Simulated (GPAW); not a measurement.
# A GW run on SnO2 (Cassiterite) in GPAW, with inputs changed

A base run on SnO2 (Cassiterite), then changed inputs.

Main program and level: GPAW 26.7.0; PBE and many-body steps on it, plane waves.

Most raw output is cut from this account.

## (1) Set-up

The structure is tetragonal, space group P4_2/mnm (No. 136). Conventional cell: a = 4.738 Å, b = 4.738 Å, c = 3.187 Å, α = 90.00°, β = 90.00°, γ = 90.00°. Nearest to Sn lie 6 O at 2.05 to 2.06 Å. Nearest to O lie 3 Sn at 2.05 to 2.06 Å. Farther neighbours and most contacts between anions are not listed.

As a file:

```
Sn O
1.0
     4.73800    0.00000    0.00000
     0.00000    4.73800    0.00000
     0.00000    0.00000    3.18650
Sn O
2 4
Direct
  0.00000 0.00000 0.00000
  0.50000 0.50000 0.50000
  0.30710 0.30710 0.00000
  0.19290 0.80710 0.50000
  0.69290 0.69290 0.00000
  0.80710 0.19290 0.50000
```

The cell and positions come from the Crystallography Open Database and are kept as given unless a step says otherwise.

## (2) Base

This step: GPAW 26.7.0; G0W0 on PBE, plane waves, PAW.

Now the one-shot GW correction: screening in the RPA, then the self-energy of the levels asked for.

File run.py:

```python
import json
import numpy as np
from gpaw.mpi import world
from gpaw.response.g0w0 import G0W0

gw = G0W0('full.gpw',
    filename='gw',
    kpts=[0],
    bands=(24, 28),
    ecut=60,
    nbands=75,
    integrate_gamma='WS',
    ppa=True)
gw.calculate()
res = {mode: {k: v for k, v in r.items() if k != 'sigma_eskwn'}
       for mode, r in gw.all_results.items()}

if world.rank == 0:
    with open('result.json', 'w') as f:
        json.dump(res, f, default=lambda x: x.tolist())
```

Launch:

```sh
$ mpirun -n 8 gpaw python run.py
```

It took 62 s on 8 MPI ranks of Arm Neoverse V2, shared host; peak memory 2.5 GiB.

This step gave:

```
G0W0 gap on the points computed              : 3.041 eV
least direct G0W0 gap on the computed points : 3.041 eV
Z at the valence top                         : 0.7843
Z at the conduction bottom                   : 0.8469
starting gap on the mesh                     : 1.311 eV
k of the valence top                         : 0, 0, 0
k of the conduction bottom                   : 0, 0, 0
```

The gap on the mesh goes from 1.31 eV to 3.04 eV, a correction of +1.73 eV.

## (3) Fit frequency of the plasmon pole

Edit run.py of step 2 so:

```diff
@@ -9,6 +9,7 @@
     bands=(24, 28),
-    ecut=60,
-    nbands=75,
+    ecut=80,
+    nbands=116,
     integrate_gamma='WS',
-    ppa=True)
+    ppa=True,
+    E0=10.0)
 gw.calculate()
```

Launch:

```sh
$ mpirun -n 8 gpaw python run.py
```

The job ended after 1.8 min (8 MPI ranks; peak memory 2.6 GiB; 14 min of CPU time).

This step gave:

- G0W0 gap on the points computed: 2.982 eV
- least direct G0W0 gap on the computed points: 2.982 eV
- Z at the valence top: 0.7572
- Z at the conduction bottom: 0.8247
- starting gap on the mesh: 1.311 eV
- k of the valence top: 0, 0, 0
- k of the conduction bottom: 0, 0, 0

Against G0W0 in GPAW (4×4×6 mesh, 75 bands, screening to 60 eV, Godby-Needs plasmon pole), the gap moves by −0.058 eV.

## (4) Response cutoff of 2 eV

Edit run.py of step 3 so:

```diff
@@ -9,7 +9,6 @@
     bands=(24, 28),
-    ecut=80,
-    nbands=116,
+    ecut=2,
+    nbands=46,
     integrate_gamma='WS',
-    ppa=True,
-    E0=10.0)
+    ppa=True)
 gw.calculate()
```

Launch:

```sh
$ mpirun -n 8 gpaw python run.py
```

Elapsed: 15 s, on 8 MPI ranks; peak memory 2.3 GiB.

The run stopped with an error after 15 s.

The program's words: ValueError: zero-size array to reduction operation maximum which has no identity

The fault put into this input: response cutoff of 2 eV.

## (5) Side by side

Times are wall times on 8 MPI ranks of Arm Neoverse V2, shared host, good to a factor of about two.

```csv
run,mesh,bands,screening cutoff (eV),DFT gap (eV),gap on the mesh (eV),direct (eV),time
base,4×4×6,75,60,1.311,3.041,3.041,62 s
fit frequency of the plasmon pole,4×4×6,116,80,1.311,2.982,2.982,1.8 min
```

## (6) Summary of results

| Property | Result |
| --- | --- |
| base | 3.041 eV |
| fit frequency of the plasmon pole | 2.982 eV |
| known limits | not at the basis limit; no spin-orbit coupling |

What this shows: Fit frequency of the plasmon pole: −0.058 eV against base (keys changed: ecut_chi, nbands and E0; the shift is their joint effect). Bands and cutoff are finite, so the gap is not at the basis limit. The miss can reach some tenths of an eV and take either sign; the mesh is an error of its own. These stock PAW sets were not made for GW. In the G0W0 runs levels were corrected at 1 k point alone, so a gap called «on the mesh» is the least over those, and an edge elsewhere would be missed. The many-body steps are scalar-relativistic: spin-orbit coupling is not in them.

[Paths, hosts, dates, memory and timing lines, banners, echoed tables and standing remarks are left out of the program output.]

[Logs are printed without paths, hosts, clocks, repeated set-up lines and the standing remarks that a program may print on its own settings, such as how far it seeks lower states.]

[Runs of the session that timed out or met a known fault of the program may be left out.]

[Hosts, paths, dates, database ids (printed as entryN), source tags and the programs' standing remarks are cut or masked in the printed files.]
